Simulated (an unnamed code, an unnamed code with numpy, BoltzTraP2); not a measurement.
Computed results, one entry a study.

```json
{"subject": "AgCl: polar coupling, polarons and model mobilities", "lattice_ang": [[1.8316, -5.3146, 0.0], [1.8316, 5.3146, 0.0], [0.0, 0.0, 3.7675]], "atoms": [["Ag", 0.3996, 0.6004, 0.75], ["Ag", 0.6004, 0.3996, 0.25], ["Cl", 0.8634, 0.1366, 0.25], ["Cl", 0.1366, 0.8634, 0.75]], "method": "DFT LDA, scalar-relativistic, plane waves, PAW", "program": "unnamed code and the unnamed code with numpy post-processing", "settings_of_one_run": "cutoff 420 eV, 10×10×10 k-mesh, fixed occupations", "cost": "3 runs, 11 min in all on 2 threads of Intel Xeon Platinum 8488C (Sapphire Rapids), shared host (the runs of this entry)", "notes": "The continuum model cannot tell whether a carrier traps itself on a few atoms, as holes do in many halides and oxides. Two models stand side by side: the polaron model dresses the carrier and counts polar modes alone, while the relaxation-time model keeps the bare mass and adds acoustic and impurity scattering, so their mobilities need not agree. Hellwarth’s formula also reads low where kT is well under the phonon energy, by about 3kT/2ħω. These are closed-form models on parabolic, isotropic bands, good for trends. They leave out intervalley, optical deformation and piezoelectric scattering, so where polar coupling is weak the mobilities can be several times too high, for holes up to ten times. Semilocal functionals usually give gaps that are too small, and light masses that are too light along with them. Spin–orbit coupling is left out, which can shift and split bands of the heavier elements.", "results": {"electron_polaron": "α = 1.28, binding 28.4 meV, Hellwarth mobility (polar modes) 103 cm²/Vs at 300 K", "hole_polaron": "α = 3.04, binding 69.2 meV, Hellwarth mobility (polar modes) 9.2 cm²/Vs at 300 K", "electron_mobility_model_300_k_1e17_cm_minus3": "132 cm²/Vs", "electron_hydrogenic_level": "9.04 meV, effective-mass donor or acceptor, conductivity mass and static constant", "electron_bohr_radius": "42.3 Å", "hole_hydrogenic_level": "30.7 meV, effective-mass donor or acceptor, conductivity mass and static constant", "hole_bohr_radius": "12.4 Å", "wannier_exciton_binding": "61.1, 6.98 meV, with eps_inf and with eps_static"}}
```

[Launcher and loader lines and one remark on files are left out of these logs.]

[Logs are printed without paths, hosts, clocks, repeated set-up lines and the standing remarks that a program may print on its own settings, such as how far it seeks lower states.]

[Hosts, paths, dates, database ids (printed as entryN), source tags and the programs' standing remarks are cut or masked in the printed files.]
